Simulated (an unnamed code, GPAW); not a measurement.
**SnS2 (model structure) sheet: optical absorption**

Wanted: the polarisability per area and the absorbance of a SnS2 (model structure) sheet. The structure is a model built here, which may or may not match a known phase. The cell is first relaxed with the unnamed code.

Program: GPAW 26.7.0. Level of theory: DFT, revPBE, plane-wave PAW (GPAW data sets), scalar-relativistic, RPA, optical limit. Results are calculated unless marked as measured.

Most raw output is cut from this account.

### 1. Starting point

The cell holds 3 atoms: 1 Sn and 2 S. Cell: a = 3.668 Å, b = 3.668 Å, c = 29.711 Å, α = 90.0°, β = 90.0°, γ = 90.0°. All Ge replaced by Sn in a single layer of GeS2. Vacuum lies along c. The height across the vacuum is the one that the program set for its solve, not the one typed.

Coordinates:

```cif
data_structure
_symmetry_space_group_name_H-M 'P 1'
_symmetry_Int_Tables_number 1
_cell_length_a 3.6681
_cell_length_b 3.6681
_cell_length_c 29.7112
_cell_angle_alpha 90.000
_cell_angle_beta 90.000
_cell_angle_gamma 90.000
_cell_volume 399.75
loop_
_atom_site_label
_atom_site_type_symbol
_atom_site_fract_x
_atom_site_fract_y
_atom_site_fract_z
_atom_site_occupancy
Sn1 Sn 0.00000 0.50000 0.31655 1
S2 S 0.00000 0.00000 0.36629 1
S3 S 0.50000 0.50000 0.26681 1
```

### 2. Relaxation

The structure was built or cut out here, so it is relaxed before any spectrum is computed.

This step: DFT, revPBE, plane-wave PAW, default files, scalar-relativistic, relaxation (unnamed code).

Input file input.yaml:

```yaml
crystal:
  lattice:
    - [3.66805766, 0.0, 0.0]
    - [0.0, 3.66805766, 0.0]
    - [0.0, 0.0, 18.80997154]
  atoms:
    - { symbol: Sn, position: [0.0, 0.5, 0.5] }
    - { symbol: S, position: [0.0, 0.0, 0.57856416] }
    - { symbol: S, position: [0.5, 0.5, 0.42143584] }
  periodic: [true, true, false]
kpoints:
  mp_grid: { grid: [6, 6, 1] }
scf:
  occupations: { method: fermi_dirac, width: 0.05 }
hamiltonian:
  xc: revpbe
output:
  forces: true
  stress: true
relax:
  f_tol: 0.02
  max_steps: 50
  cell: {}
```

Started as:

```bash
dft run input.yaml --threads 1 --pin off --max-ram 4096MiB --backend cpu --events-out ev --progress --plain --runs-dir out
```

The job ended after 23 s (1 thread of Arm Neoverse V2, shared host; peak memory 0.47 GiB).

With the open boundary the program solves in a cell lengthened to 29.7 Å along the normal; volumes below are of that cell.

The steps of the relaxation:

```csv
step,energy less that of the first step (eV),largest force component (eV/Å),volume (Å³)
1,0.0000,1.4054,399.75
2,-0.2035,0.2273,415.92
3,-0.2282,0.0293,429.50
4,-0.2297,0.0033,434.40
5*,-0.2314,0.0020,434.40
```

Relaxation steps marked * repeat the geometry before them on a plane-wave basis chosen anew for their cell, so energy and pressure can jump there.

Forces are held to the 8 operations that the run works with; a distortion that breaks them can't arise in this run.

| cell as run | before | after | change |
| --- | --- | --- | --- |
| a (Å) | 3.668 | 3.824 | +4.2 % |
| b (Å) | 3.668 | 3.824 | +4.2 % |

The atoms that moved most (Å, along periodic axes as changes of fractional coordinates times the final cell, across vacuum about the mean position):

| atom | dx | dy | dz | length |
| --- | --- | --- | --- | --- |
| S2 | 0.000 | 0.000 | 0.058 | 0.058 |
| S3 | 0.000 | 0.000 | -0.058 | 0.058 |

Final coordinates:

```
Sn S
1.0
     3.82370    0.00000    0.00000
     0.00000    3.82370    0.00000
     0.00000    0.00000   29.71116
Sn S
1 2
Cartesian
  0.0000 1.9119 9.4050
  0.0000 0.0000 10.9410
  1.9119 1.9119 7.8690
```

The relaxation ends with a largest force component of 0.0020 eV/Å.

### 3. Ground state

First the ground state: is it a metal or has it a gap?

This step: DFT, revPBE, plane-wave PAW (GPAW data sets), scalar-relativistic, ground state (GPAW 26.7.0).

The cell differs from the one that the last finished run ended in (c 29.711 → 18.810 Å).

Input file gs.py:

```python
from ase import Atoms
from ase.dft.bandgap import bandgap
from gpaw import GPAW, PW, FermiDirac

atoms = Atoms(['Sn', 'S', 'S'],
              cell=[[3.823703092000, 0.000000000000, 0.000000000000],
                    [0.000000000000, 3.823703092000, 0.000000000000],
                    [0.000000000000, 0.000000000000, 18.809971540000]],
              scaled_positions=[[0.000000000000, 0.500000000000, 0.500000000000],
                                [0.000000000000, 0.000000000000, 0.581659262600],
                                [0.500000000000, 0.500000000000, 0.418340737400]],
              pbc=[True, True, False])
atoms.calc = GPAW(mode=PW(500), xc='revPBE', kpts={'size': (6, 6, 1), 'gamma': True},
                  occupations=FermiDirac(0.05), maxiter=150, txt='gs.txt')
print('energy (eV)', atoms.get_potential_energy())
print('Fermi level (eV)', atoms.calc.get_fermi_level())
print('valence electrons', atoms.calc.get_number_of_electrons())
print('gap (eV)', bandgap(atoms.calc, output=None)[0])
print('direct gap (eV)', bandgap(atoms.calc, direct=True, output=None)[0])
atoms.calc.write('gs.gpw')
```

Started as:

```bash
OMP_NUM_THREADS=1 python gs.py
```

Read-outs, printed or worked out from the files:

| Quantity | Value |
| --- | --- |
| energy | -12.46 eV |
| Fermi energy | -2.585 eV |
| gap on the k-mesh | 1.434 eV |
| direct gap on the mesh | 1.688 eV |
| electrons | 26 |

There is a gap, 1.43 eV on this mesh (points off the mesh can give less), so no carriers' term is needed.

### 4. Bands for the response

At the fixed density, many empty bands are solved on the mesh of the response, since the spectrum sums over them.

This step: DFT, revPBE, plane-wave PAW (GPAW data sets), scalar-relativistic, bands at fixed density (GPAW 26.7.0).

Input file nscf.py:

```python
from ase.dft.bandgap import bandgap
from gpaw import GPAW, FermiDirac

calc = GPAW('gs.gpw').fixed_density(kpts={'size': (18, 18, 1), 'gamma': True}, nbands=61, convergence={'bands': 55},
                                    occupations=FermiDirac(0.001), txt='nscf.txt')
print('gap (eV)', bandgap(calc, output=None)[0])
print('direct gap (eV)', bandgap(calc, direct=True, output=None)[0])
print('top band over the Fermi level (eV)', min(calc.get_eigenvalues(kpt=k)[54] for k in range(len(calc.get_ibz_k_points()))) - calc.get_fermi_level())
calc.write('full.gpw', mode='all')
```

Started as:

```bash
OMP_NUM_THREADS=1 python nscf.py
```

### 5. Dielectric function, RPA

Local fields let the induced charge screen the field inside the cell, which as a rule lowers ε, most along directions where the density is uneven.

This step: DFT, revPBE, plane-wave PAW (GPAW data sets), scalar-relativistic, RPA, optical limit (GPAW 26.7.0).

Input file df.py:

```python
from gpaw.response.df import DielectricFunction

df = DielectricFunction('full.gpw', frequencies={'type': 'nonlinear', 'domega0': 0.03, 'omega2': 8},
                        ecut=50,
                        eta=0.2,
                        nbands=55,
                        truncation='2D',
                        txt='df.txt')
for direction in ['x', 'z']:
    df.get_polarizability(xc='RPA', direction=direction, filename=f'df_{direction}.csv')
```

Started as:

```bash
OMP_NUM_THREADS=1 python df.py
```

Read-outs, printed or worked out from the files:

```
static polarisability along x : 2.026 Å
strongest absorbance peak     : 5.196 eV
peak absorbance               : 9.320 %
```

The absorbance of the free sheet, E ∥ x has structure finer than the step of the table below, so its rows give means over 0.5 eV, whole bins alone (the curve runs from 0 to 17.2 eV). Peaks (eV: height): 4.20: 8.61, 5.17: 9.31, 8.09: 8.14.

Values under the direct gap are tails of Lorentzian lines. The absorbance of the free sheet, E ∥ x by photon energy; means over each step:

```
photon energy (eV)  absorbance of the free sheet, E ∥ x (%)
               0.5                                  0.00880
               1.0                                   0.0448
               1.5                                    0.247
               2.0                                    0.830
               2.5                                    0.706
               3.0                                     1.07
               3.5                                     2.51
               4.0                                     7.41
               4.5                                     6.76
               5.0                                     8.84
               5.5                                     8.79
               6.0                                     6.92
               6.5                                     7.16
               7.0                                     7.45
               7.5                                     7.59
               8.0                                     7.91
               8.5                                     7.59
               9.0                                     6.81
               9.5                                     6.76
              10.0                                     5.64
              10.5                                     5.04
              11.0                                     5.68
              11.5                                     5.88
              12.0                                     5.43
              12.5                                     4.35
              13.0                                     3.60
              13.5                                     3.12
              14.0                                     2.81
              14.5                                     2.64
              15.0                                     2.88
              15.5                                     3.26
              16.0                                     2.91
              16.5                                     2.85
```

Values under the direct gap are tails of Lorentzian lines. Im polarisability per area against photon energy; read off at these points:

```
photon energy (eV)  E ∥ x (Å)  E ∥ z (Å)
              0.00          0          0
              0.50     0.0247     4.2e-4
              1.00     0.0646     8.8e-4
              1.50      0.215    0.00145
              2.00      0.727    0.00239
              2.50      0.434    0.00430
              3.00      0.566     0.0114
              3.50       1.03     0.0174
              4.00       3.39     0.0231
              4.16       3.55     0.0254
              4.50       2.23     0.0279
              5.00       3.11     0.0296
              5.17       3.13     0.0245
              5.50       2.68     0.0205
              6.00       1.87     0.0371
              6.50       1.90     0.0465
              6.66       2.03     0.0496
              7.00       1.78     0.0748
              7.50       1.75     0.0854
              8.00       1.73     0.0665
              8.50       1.53     0.0863
              9.00       1.26      0.102
              9.50       1.21      0.111
             10.00      0.932      0.158
             10.50      0.775      0.159
             11.00      0.862      0.176
             11.50      0.858      0.189
             12.00      0.756      0.258
             12.50      0.574      0.298
             13.00      0.459      0.309
             13.50      0.374      0.347
             14.00      0.325      0.494
             14.50      0.292      0.522
             15.00      0.306      0.559
             15.50      0.350      0.686
             16.00      0.293      0.743
             16.50      0.281      0.781
             17.00      0.251      0.938
```

Table of Re polarisability per area by photon energy:

```csv
photon energy (eV),E ∥ x (Å),E ∥ z (Å)
0.0,2.03,0.349
0.5,2.05,0.350
1.0,2.16,0.352
1.5,2.39,0.354
2.0,2.22,0.359
2.5,2.20,0.365
3.0,2.65,0.373
3.5,3.33,0.375
4.0,2.91,0.381
4.5,1.29,0.380
5.0,1.15,0.382
5.5,0.285,0.399
6.0,-0.338,0.416
6.5,0.304,0.426
7.0,-0.0921,0.444
7.5,-0.144,0.419
8.0,-0.236,0.432
8.5,-0.542,0.464
9.0,-0.487,0.469
9.5,-0.655,0.494
10.0,-0.674,0.500
10.5,-0.497,0.504
11.0,-0.457,0.517
11.5,-0.546,0.549
12.0,-0.628,0.578
12.5,-0.681,0.568
13.0,-0.580,0.561
13.5,-0.528,0.641
14.0,-0.459,0.606
14.5,-0.387,0.568
15.0,-0.314,0.536
15.5,-0.350,0.586
16.0,-0.340,0.436
16.5,-0.315,0.446
17.0,-0.307,0.382
```

### 6. Results

| Property | Result |
| --- | --- |
| static polarisability along x | 2.03 Å |
| strongest absorbance peak | 5.20 eV |
| peak absorbance | 9.32 % |

What this shows: At this level (revPBE, RPA) the SnS2 sheet has a static in-plane polarisability of 2.03 Å and absorbs 0.8 % of green light at normal incidence. In the base run the highest peak of the absorbance is 9.3 % of normally incident light, at 5.20 eV (E ∥ x, up to 17 eV). On the mesh the gap is 1.43 eV and the least direct gap 1.69 eV, so on this mesh the band edges lie at different points. Excitons and phonon-assisted transitions are missing; revPBE gaps are as a rule too small, which pulls the onset down and the polarisability up. Spin-orbit coupling is left out although heavy atoms are present. The sum runs over mesh points, so small or evenly spaced maxima can still be ripples of the mesh. The curves end at 17 eV, about where the summed bands run out. GPAW gives the polarisability directly, with the Coulomb interaction cut off across the sheet.

[Machine, clock and banner lines and Python warnings are left out of the logs.]

[Logs are printed without paths, hosts, clocks, repeated set-up lines and the standing remarks that a program may print on its own settings, such as how far it seeks lower states.]

[Hosts, paths, dates, database ids (printed as entryN), source tags and the programs' standing remarks are cut or masked in the printed files.]
